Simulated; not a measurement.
# Cost against accuracy in the optics of CdS (Hawleyite)

Aim: to see which settings the spectrum of CdS (Hawleyite) depends on, and what each costs.

Main program and level: unnamed code; DFT, PBE, plane-wave PAW, default files, scalar-relativistic, independent-particle optical response without local fields.

## (1) The structure

The structure is cubic, space group F-43m (No. 216). Conventional cell: a = 5.833 Å, b = 5.833 Å, c = 5.833 Å, α = 90.00°, β = 90.00°, γ = 90.00°. Cd has 4 S at 2.53 Å nearest. S has 4 Cd at 2.53 Å nearest. Farther neighbours and most contacts between anions are not listed.

Coordinates:

```cif
data_structure
_symmetry_space_group_name_H-M 'F-43m'
_symmetry_Int_Tables_number 216
_cell_length_a 5.8330
_cell_length_b 5.8330
_cell_length_c 5.8330
_cell_angle_alpha 90.000
_cell_angle_beta 90.000
_cell_angle_gamma 90.000
_cell_volume 198.46
loop_
_atom_site_label
_atom_site_type_symbol
_atom_site_symmetry_multiplicity
_atom_site_Wyckoff_symbol
_atom_site_fract_x
_atom_site_fract_y
_atom_site_fract_z
_atom_site_occupancy
Cd1 Cd 4 a 0.00000 0.00000 0.00000 1
S1 S 4 c 0.25000 0.25000 0.25000 1
```

## (2) Spectrum

The spectrum is a sum over vertical transitions between filled and empty bands at the fixed density, so many empty bands are needed.

input.yaml

```yaml
crystal:
  lattice:
    - [0.0, 2.9165, 2.9165]
    - [2.9165, 0.0, 2.9165]
    - [2.9165, 2.9165, 0.0]
  atoms:
    - { symbol: Cd, position: [0.0, 0.0, 0.0] }
    - { symbol: S, position: [0.75, 0.75, 0.75] }
kpoints:
  mp_grid: { grid: [7, 7, 7] }
scf:
  occupations: { method: fixed }
hamiltonian:
  xc: pbe
  pseudopotentials: { kind: paw }
output:
  optics:
    e_range: [0, 14]
    de: 0.05
    sigma: 0.1
    nscf_kmesh: { grid: [8, 8, 8] }
    bands: { spectra_wanted_up_to: 14 }
```

Run with:

```
$ dft run input.yaml --threads 4 --pin off --max-ram 8192MiB --backend cpu --events-out ev --progress --plain --runs-dir out
```

Numbers of over 12 decimals in the logs are rounded to 6 here.

The log of the run:

```text
[...]
Crystal: 2 atoms, lattice volume = 49.615 Å³
Basis set: ecut = 420 eV, 941 PW (Γ)
Bands: 17, of which v1, the nominal top of the filled ones, is band 13 counted from 1 (12 counted from 0)
[...]
Space group: F-43m (ITA 216), of the structure as read, at distance tolerance 3.7e-5 Å
k-points: 20 of 343 (time reversal used)
[...]
preconditioner: auto → none  [insulator: Δε(μ)=1.140 eV  Ē_g=12.373 eV  n_scr=14 (ndim 8)  ℏωp=22.4 eV  f_vac=0.128  ε∞_Penn≈4.3]
[...]
SCF 1 converged in 8 iterations: F = -9157.807305 eV  dr2 = 3.29e-13
[...]
SCF converged after 8 iterations
Free energy (F): -9157.807305 eV
[...]
Fermi energy:    6.910637 eV
[...]
(head of the table of spectra)
# eps_inf(xx yy zz) = 6.509118 6.509118 6.509118
# eps_inf_bands = all
# eps_inf_summed_bands(xx yy zz) = 6.360844 6.360844 6.360844
# eps_inf_completed(xx yy zz) = 6.509118 6.509118 6.509118
# k_sum = mesh_cells
# eps2_relative_error = 0.0015
# eps_inf_relative_error = 0.0038
# f_sum_n_eff(xx yy zz) = 10.665854 10.665854 10.665854 of n_electrons = 26.000000
# f_sum_n_eff_momentum_only(xx yy zz) = 9.911916 9.911916 9.911916
# n_bands = 29
# n_bands_set_by = photon_energy
# valid_up_to_ev = 22.953076
# evaluated_top_ev = 126.950000
# all_electron_strengths = true
# band_completion = completed
# lanczos_steps = 8
# wanted_up_to_ev = 14.000000
# change_inside_cells = 0.0009 (estimated)
```

Run time: 18 s. Hardware: 4 threads of AMD EPYC (Zen 3), shared host; peak memory 0.64 GiB.

This step gave:

- electronic dielectric constant ε∞, mean over x, y and z (by symmetry where fewer were run): 6.509
- absorption onset, first axis (α over 10⁴ cm⁻¹, or the direct gap if that lies higher): 1.187 eV
- main peak of Im epsilon, first axis: 5.722 eV
- photocurrent from vertical transitions in a film 500 nm thick on a perfect mirror (two passes), AM1.5G, no front reflection, all carriers collected: 40.06 mA/cm²
- least direct gap on the mesh: 1.145 eV
- bands summed: 29
- spectra valid up to: 22.95 eV
- program's estimate of the k-sum error in Im epsilon: 0.15 %
- electrons in the f-sum: 10.67

The Im ε, any direction has structure finer than the step of the table below, so its rows give means over 0.25 eV, whole bins alone (the curve runs from 0 to 14 eV). Peaks (eV: height): 3.850: 5.76, 5.700: 10.3, 7.000: 9.06, 7.650: 8.52.

The Im ε, any direction by photon energy; means over each step:

photon energy (eV), Im ε, any direction and a bar:
```
     0.75        0.0 
     1.00        0.0 
     1.25        0.7 ##
     1.50        1.2 ####
     1.75        1.4 ####
     2.00        1.6 #####
     2.25        1.7 #####
     2.50        1.8 ######
     2.75        2.0 ######
     3.00        2.2 #######
     3.25        2.6 ########
     3.50        3.3 ##########
     3.75        5.1 ################
     4.00        5.5 #################
     4.25        4.9 ###############
     4.50        4.5 ##############
     4.75        4.3 #############
     5.00        4.3 #############
     5.25        4.9 ###############
     5.50        7.7 ########################
     5.75        9.8 ##############################
     6.00        8.6 ##########################
     6.25        8.2 #########################
     6.50        6.7 #####################
     6.75        6.1 ###################
     7.00        8.3 ##########################
     7.25        7.2 ######################
     7.50        7.6 #######################
     7.75        8.0 #########################
     8.00        6.4 ####################
     8.25        4.9 ###############
     8.50        3.6 ###########
     8.75        2.9 #########
     9.00        2.5 ########
     9.25        2.3 #######
     9.50        2.0 ######
     9.75        1.6 #####
    10.00        1.6 #####
    10.25        1.7 #####
    10.50        1.7 #####
    10.75        1.6 #####
    11.00        1.6 #####
    11.25        1.8 #####
    11.50        1.8 ######
    11.75        1.5 ####
    12.00        1.2 ####
    12.25        1.2 ####
    12.50        1.2 ####
    12.75        1.0 ###
    13.00        0.9 ###
    13.25        0.9 ###
    13.50        0.8 ##
    13.75        0.8 ##
```

## (3) Scissors of 0.4 eV

A scissors shift moves all empty bands up rigidly, as a cheap stand-in for the quasiparticle correction.

input.yaml: that of step 2 with these lines changed.

```diff
@@ -20,2 +20,3 @@
     sigma: 0.1
+    scissors: 0.4
     nscf_kmesh: { grid: [8, 8, 8] }
```

The log of the run:

```text
[...]
Crystal: 2 atoms, lattice volume = 49.615 Å³
Basis set: ecut = 420 eV, 941 PW (Γ)
Bands: 17, of which v1, the nominal top of the filled ones, is band 13 counted from 1 (12 counted from 0)
[...]
k-points: 20 of 343 (time reversal used)
[...]
SCF 1 converged in 8 iterations: F = -9157.807305 eV  dr2 = 3.29e-13
[...]
SCF converged after 8 iterations
Free energy (F): -9157.807305 eV
[...]
Fermi energy:    6.910637 eV
[...]
(head of the table of spectra)
# eps_inf(xx yy zz) = 6.071236 6.071236 6.071236
# eps_inf_bands = all
# eps_inf_summed_bands(xx yy zz) = 5.924363 5.924363 5.924363
# eps_inf_completed(xx yy zz) = 6.071236 6.071236 6.071236
# k_sum = mesh_cells
# eps2_relative_error = 0.0015
# eps_inf_relative_error = 0.0038
# f_sum_n_eff(xx yy zz) = 10.665854 10.665854 10.665854 of n_electrons = 26.000000
# f_sum_n_eff_momentum_only(xx yy zz) = 9.911916 9.911916 9.911916
# n_bands = 29
# n_bands_set_by = photon_energy
# valid_up_to_ev = 23.353076
# evaluated_top_ev = 127.350000
# all_electron_strengths = true
# band_completion = completed
# lanczos_steps = 8
# wanted_up_to_ev = 14.000000
# change_inside_cells = 0.0008 (estimated)
```

It took 26 s on 4 threads; peak memory 0.64 GiB.

Numbers from this step:

```
electronic dielectric constant ε∞, mean over x, y and z (by symmetry where fewer were run)                                                          : 6.071
absorption onset, first axis (α over 10⁴ cm⁻¹, or the direct gap if that lies higher)                                                               : 1.561 eV
main peak of Im epsilon, first axis                                                                                                                 : 6.122 eV
photocurrent from vertical transitions in a film 500 nm thick on a perfect mirror (two passes), AM1.5G, no front reflection, all carriers collected : 26.26 mA/cm²
least direct gap on the mesh                                                                                                                        : 1.545 eV
spectra valid up to                                                                                                                                 : 23.35 eV
```

The Im ε has structure finer than the step of the table below, so its rows give means over 0.5 eV, whole bins alone (the curve runs from 0 to 14 eV). Peaks (eV: height): base run 3.85: 5.76, 5.70: 10.3, 7.00: 9.06, 7.65: 8.52; scissors of 0.4 eV 4.25: 5.76, 6.10: 10.3, 7.40: 9.06, 8.05: 8.52.

The runs together. Table of Im ε by photon energy; means over each step:

| photon energy (eV) | base run | scissors of 0.4 eV |
| --- | --- | --- |
| 0.5 | 0 | 0 |
| 1.0 | 0.135 | 0 |
| 1.5 | 1.19 | 0.312 |
| 2.0 | 1.57 | 1.31 |
| 2.5 | 1.83 | 1.62 |
| 3.0 | 2.25 | 1.90 |
| 3.5 | 3.47 | 2.38 |
| 4.0 | 5.39 | 4.04 |
| 4.5 | 4.54 | 5.24 |
| 5.0 | 4.35 | 4.43 |
| 5.5 | 7.66 | 4.50 |
| 6.0 | 8.77 | 8.59 |
| 6.5 | 6.82 | 8.44 |
| 7.0 | 7.60 | 6.46 |
| 7.5 | 7.69 | 7.78 |
| 8.0 | 6.43 | 7.82 |
| 8.5 | 3.67 | 5.79 |
| 9.0 | 2.52 | 3.33 |
| 9.5 | 1.99 | 2.40 |
| 10.0 | 1.60 | 1.86 |
| 10.5 | 1.67 | 1.64 |
| 11.0 | 1.66 | 1.64 |
| 11.5 | 1.76 | 1.70 |
| 12.0 | 1.21 | 1.67 |
| 12.5 | 1.19 | 1.19 |
| 13.0 | 0.906 | 1.13 |
| 13.5 | 0.795 | 0.887 |

ε∞ goes from 6.51 to 6.07, the least direct gap goes from 1.15 to 1.55 eV, the onset goes from 1.19 to 1.56 eV and the main peak goes from 5.72 to 6.12 eV, at 1.4 times the base run's time.

## (4) Scissors of 0.8 eV

The gap is opened by hand; the transitions move up and the static response falls.

input.yaml: that of step 3 with these lines changed.

```diff
@@ -20,3 +20,3 @@
     sigma: 0.1
-    scissors: 0.4
+    scissors: 0.8
     nscf_kmesh: { grid: [8, 8, 8] }
```

The log of the run:

```text
[...]
Crystal: 2 atoms, lattice volume = 49.615 Å³
Basis set: ecut = 420 eV, 941 PW (Γ)
Bands: 17, of which v1, the nominal top of the filled ones, is band 13 counted from 1 (12 counted from 0)
[...]
k-points: 20 of 343 (time reversal used)
[...]
SCF 1 converged in 8 iterations: F = -9157.807305 eV  dr2 = 3.29e-13
[...]
SCF converged after 8 iterations
Free energy (F): -9157.807305 eV
[...]
Fermi energy:    6.910637 eV
[...]
(head of the table of spectra)
# eps_inf(xx yy zz) = 5.716824 5.716824 5.716824
# eps_inf_bands = all
# eps_inf_summed_bands(xx yy zz) = 5.565236 5.565236 5.565236
# eps_inf_completed(xx yy zz) = 5.716824 5.716824 5.716824
# k_sum = mesh_cells
# eps2_relative_error = 0.0015
# eps_inf_relative_error = 0.0038
# f_sum_n_eff(xx yy zz) = 10.451886 10.451886 10.451886 of n_electrons = 26.000000
# f_sum_n_eff_momentum_only(xx yy zz) = 9.773097 9.773097 9.773097
# n_bands = 28
# n_bands_set_by = photon_energy
# valid_up_to_ev = 22.320001
# evaluated_top_ev = 127.400000
# all_electron_strengths = true
# band_completion = completed
# lanczos_steps = 8
# wanted_up_to_ev = 14.000000
# change_inside_cells = 0.0008 (estimated)
```

It took 28 s on 4 threads; peak memory 0.64 GiB.

Numbers from this step:

```
electronic dielectric constant ε∞, mean over x, y and z (by symmetry where fewer were run)                                                          : 5.717
absorption onset, first axis (α over 10⁴ cm⁻¹, or the direct gap if that lies higher)                                                               : 1.945 eV
main peak of Im epsilon, first axis                                                                                                                 : 6.522 eV
photocurrent from vertical transitions in a film 500 nm thick on a perfect mirror (two passes), AM1.5G, no front reflection, all carriers collected : 15.35 mA/cm²
least direct gap on the mesh                                                                                                                        : 1.945 eV
bands summed                                                                                                                                        : 28
spectra valid up to                                                                                                                                 : 22.32 eV
electrons in the f-sum                                                                                                                              : 10.45
```

The Im ε has structure finer than the step of the table below, so its rows give means over 0.5 eV, whole bins alone (the curve runs from 0 to 14 eV). Peaks (eV: height): base run 3.85: 5.76, 5.70: 10.3, 7.00: 9.06, 7.65: 8.52; scissors of 0.8 eV 4.65: 5.76, 6.50: 10.3, 7.80: 9.06, 8.45: 8.52.

The runs together. Table of Im ε by photon energy; means over each step:

| photon energy (eV) | base run | scissors of 0.8 eV |
| --- | --- | --- |
| 0.5 | 0 | 0 |
| 1.0 | 0.135 | 0 |
| 1.5 | 1.19 | 5.2e-5 |
| 2.0 | 1.57 | 0.531 |
| 2.5 | 1.83 | 1.39 |
| 3.0 | 2.25 | 1.67 |
| 3.5 | 3.47 | 1.97 |
| 4.0 | 5.39 | 2.54 |
| 4.5 | 4.54 | 4.59 |
| 5.0 | 4.35 | 5.03 |
| 5.5 | 7.66 | 4.35 |
| 6.0 | 8.77 | 4.90 |
| 6.5 | 6.82 | 9.12 |
| 7.0 | 7.60 | 8.17 |
| 7.5 | 7.69 | 6.50 |
| 8.0 | 6.43 | 7.66 |
| 8.5 | 3.67 | 7.80 |
| 9.0 | 2.52 | 5.18 |
| 9.5 | 1.99 | 3.05 |
| 10.0 | 1.60 | 2.31 |
| 10.5 | 1.67 | 1.73 |
| 11.0 | 1.66 | 1.68 |
| 11.5 | 1.76 | 1.61 |
| 12.0 | 1.21 | 1.76 |
| 12.5 | 1.19 | 1.55 |
| 13.0 | 0.906 | 1.20 |
| 13.5 | 0.795 | 1.05 |

ε∞ goes from 6.51 to 5.72, the least direct gap goes from 1.15 to 1.95 eV, the onset goes from 1.19 to 1.95 eV and the main peak goes from 5.72 to 6.52 eV, at 1.5 times the base run's time.

## (5) Scissors of 1.2 eV

input.yaml: that of step 4 with these lines changed.

```diff
@@ -20,3 +20,3 @@
     sigma: 0.1
-    scissors: 0.8
+    scissors: 1.2
     nscf_kmesh: { grid: [8, 8, 8] }
```

The log of the run:

```text
[...]
Crystal: 2 atoms, lattice volume = 49.615 Å³
Basis set: ecut = 420 eV, 941 PW (Γ)
Bands: 17, of which v1, the nominal top of the filled ones, is band 13 counted from 1 (12 counted from 0)
[...]
k-points: 20 of 343 (time reversal used)
[...]
SCF 1 converged in 8 iterations: F = -9157.807305 eV  dr2 = 3.29e-13
[...]
SCF converged after 8 iterations
Free energy (F): -9157.807305 eV
[...]
Fermi energy:    6.910637 eV
[...]
(head of the table of spectra)
# eps_inf(xx yy zz) = 5.419746 5.419746 5.419746
# eps_inf_bands = all
# eps_inf_summed_bands(xx yy zz) = 5.269582 5.269582 5.269582
# eps_inf_completed(xx yy zz) = 5.419746 5.419746 5.419746
# k_sum = mesh_cells
# eps2_relative_error = 0.0015
# eps_inf_relative_error = 0.0038
# f_sum_n_eff(xx yy zz) = 10.451886 10.451886 10.451886 of n_electrons = 26.000000
# f_sum_n_eff_momentum_only(xx yy zz) = 9.773097 9.773097 9.773097
# n_bands = 28
# n_bands_set_by = photon_energy
# valid_up_to_ev = 22.720001
# evaluated_top_ev = 127.800000
# all_electron_strengths = true
# band_completion = completed
# lanczos_steps = 8
# wanted_up_to_ev = 14.000000
# change_inside_cells = 0.0006 (estimated)
```

Run time: 25 s. Hardware: 4 threads; peak memory 0.63 GiB; 62 s of CPU time.

Numbers from this step:

* electronic dielectric constant ε∞, mean over x, y and z (by symmetry where fewer were run): 5.420
* absorption onset, first axis (α over 10⁴ cm⁻¹, or the direct gap if that lies higher): 2.345 eV
* main peak of Im epsilon, first axis: 6.922 eV
* photocurrent from vertical transitions in a film 500 nm thick on a perfect mirror (two passes), AM1.5G, no front reflection, all carriers collected: 8.062 mA/cm²
* least direct gap on the mesh: 2.345 eV
* spectra valid up to: 22.72 eV

The Im ε has structure finer than the step of the table below, so its rows give means over 0.5 eV, whole bins alone (the curve runs from 0 to 14 eV). Peaks (eV: height): base run 3.85: 5.76, 5.70: 10.3, 7.00: 9.06, 7.65: 8.52; scissors of 1.2 eV 5.05: 5.76, 6.90: 10.3, 8.20: 9.06, 8.85: 8.52.

The runs together. Table of Im ε by photon energy; means over each step:

| photon energy (eV) | base run | scissors of 1.2 eV |
| --- | --- | --- |
| 0.5 | 0 | 0 |
| 1.0 | 0.135 | 0 |
| 1.5 | 1.19 | 0 |
| 2.0 | 1.57 | 0.00265 |
| 2.5 | 1.83 | 0.774 |
| 3.0 | 2.25 | 1.46 |
| 3.5 | 3.47 | 1.72 |
| 4.0 | 5.39 | 2.05 |
| 4.5 | 4.54 | 2.75 |
| 5.0 | 4.35 | 5.04 |
| 5.5 | 7.66 | 4.84 |
| 6.0 | 8.77 | 4.31 |
| 6.5 | 6.82 | 5.59 |
| 7.0 | 7.60 | 9.28 |
| 7.5 | 7.69 | 7.79 |
| 8.0 | 6.43 | 6.94 |
| 8.5 | 3.67 | 7.40 |
| 9.0 | 2.52 | 7.57 |
| 9.5 | 1.99 | 4.61 |
| 10.0 | 1.60 | 2.84 |
| 10.5 | 1.67 | 2.21 |
| 11.0 | 1.66 | 1.64 |
| 11.5 | 1.76 | 1.70 |
| 12.0 | 1.21 | 1.62 |
| 12.5 | 1.19 | 1.80 |
| 13.0 | 0.906 | 1.41 |
| 13.5 | 0.795 | 1.20 |

ε∞ goes from 6.51 to 5.42, the least direct gap goes from 1.15 to 2.35 eV, the onset goes from 1.19 to 2.35 eV and the main peak goes from 5.72 to 6.92 eV, at 1.4 times the base run's time.

## (6) Scissors of 1.6 eV

input.yaml: that of step 5 with these lines changed.

```diff
@@ -20,3 +20,3 @@
     sigma: 0.1
-    scissors: 1.2
+    scissors: 1.6
     nscf_kmesh: { grid: [8, 8, 8] }
```

The log of the run:

```text
[...]
Crystal: 2 atoms, lattice volume = 49.615 Å³
Basis set: ecut = 420 eV, 941 PW (Γ)
Bands: 17, of which v1, the nominal top of the filled ones, is band 13 counted from 1 (12 counted from 0)
[...]
k-points: 20 of 343 (time reversal used)
[...]
SCF 1 converged in 8 iterations: F = -9157.807305 eV  dr2 = 3.29e-13
[...]
SCF converged after 8 iterations
Free energy (F): -9157.807305 eV
[...]
Fermi energy:    6.910637 eV
[...]
(head of the table of spectra)
# eps_inf(xx yy zz) = 5.164681 5.164681 5.164681
# eps_inf_bands = all
# eps_inf_summed_bands(xx yy zz) = 5.009919 5.009919 5.009919
# eps_inf_completed(xx yy zz) = 5.164681 5.164681 5.164681
# k_sum = mesh_cells
# eps2_relative_error = 0.0015
# eps_inf_relative_error = 0.0038
# f_sum_n_eff(xx yy zz) = 10.235733 10.235733 10.235733 of n_electrons = 26.000000
# f_sum_n_eff_momentum_only(xx yy zz) = 9.621495 9.621495 9.621495
# n_bands = 27
# n_bands_set_by = photon_energy
# valid_up_to_ev = 21.013234
# evaluated_top_ev = 126.800000
# all_electron_strengths = true
# band_completion = completed
# lanczos_steps = 8
# wanted_up_to_ev = 14.000000
# change_inside_cells = 0.0004 (estimated)
```

The job ended after 26 s (4 threads; peak memory 0.63 GiB; 63 s of CPU time).

Read-outs, printed or worked out from the files:

| Quantity | Value |
| --- | --- |
| electronic dielectric constant ε∞, mean over x, y and z (by symmetry where fewer were run) | 5.165 |
| absorption onset, first axis (α over 10⁴ cm⁻¹, or the direct gap if that lies higher) | 2.745 eV |
| main peak of Im epsilon, first axis | 7.322 eV |
| photocurrent from vertical transitions in a film 500 nm thick on a perfect mirror (two passes), AM1.5G, no front reflection, all carriers collected | 3.480 mA/cm² |
| least direct gap on the mesh | 2.745 eV |
| bands summed | 27 |
| spectra valid up to | 21.01 eV |
| electrons in the f-sum | 10.24 |

The Im ε has structure finer than the step of the table below, so its rows give means over 0.5 eV, whole bins alone (the curve runs from 0 to 14 eV). Peaks (eV: height): base run 3.85: 5.76, 5.70: 10.3, 7.00: 9.06, 7.65: 8.52; scissors of 1.6 eV 5.45: 5.76, 7.30: 10.3, 8.60: 9.06, 9.25: 8.52.

The runs together. Im ε against photon energy; means over each step:

| photon energy (eV) | base run | scissors of 1.6 eV |
| --- | --- | --- |
| 0.5 | 0 | 0 |
| 1.0 | 0.135 | 0 |
| 1.5 | 1.19 | 0 |
| 2.0 | 1.57 | 0 |
| 2.5 | 1.83 | 0.0317 |
| 3.0 | 2.25 | 1.01 |
| 3.5 | 3.47 | 1.52 |
| 4.0 | 5.39 | 1.78 |
| 4.5 | 4.54 | 2.14 |
| 5.0 | 4.35 | 3.03 |
| 5.5 | 7.66 | 5.32 |
| 6.0 | 8.77 | 4.68 |
| 6.5 | 6.82 | 4.30 |
| 7.0 | 7.60 | 6.55 |
| 7.5 | 7.69 | 9.14 |
| 8.0 | 6.43 | 7.32 |
| 8.5 | 3.67 | 7.33 |
| 9.0 | 2.52 | 7.47 |
| 9.5 | 1.99 | 7.07 |
| 10.0 | 1.60 | 4.11 |
| 10.5 | 1.67 | 2.66 |
| 11.0 | 1.66 | 2.11 |
| 11.5 | 1.76 | 1.59 |
| 12.0 | 1.21 | 1.69 |
| 12.5 | 1.19 | 1.63 |
| 13.0 | 0.906 | 1.80 |
| 13.5 | 0.795 | 1.29 |

ε∞ goes from 6.51 to 5.16, the least direct gap goes from 1.15 to 2.75 eV, the onset goes from 1.19 to 2.75 eV and the main peak goes from 5.72 to 7.32 eV, at 1.4 times the base run's time.

[end of part 1 of 2]

[Logs are printed without paths, hosts, clocks, repeated set-up lines and the standing remarks that a program may print on its own settings, such as how far it seeks lower states.]

[Hosts, paths, dates, database ids (printed as entryN), source tags and the programs' standing remarks are cut or masked in the printed files.]
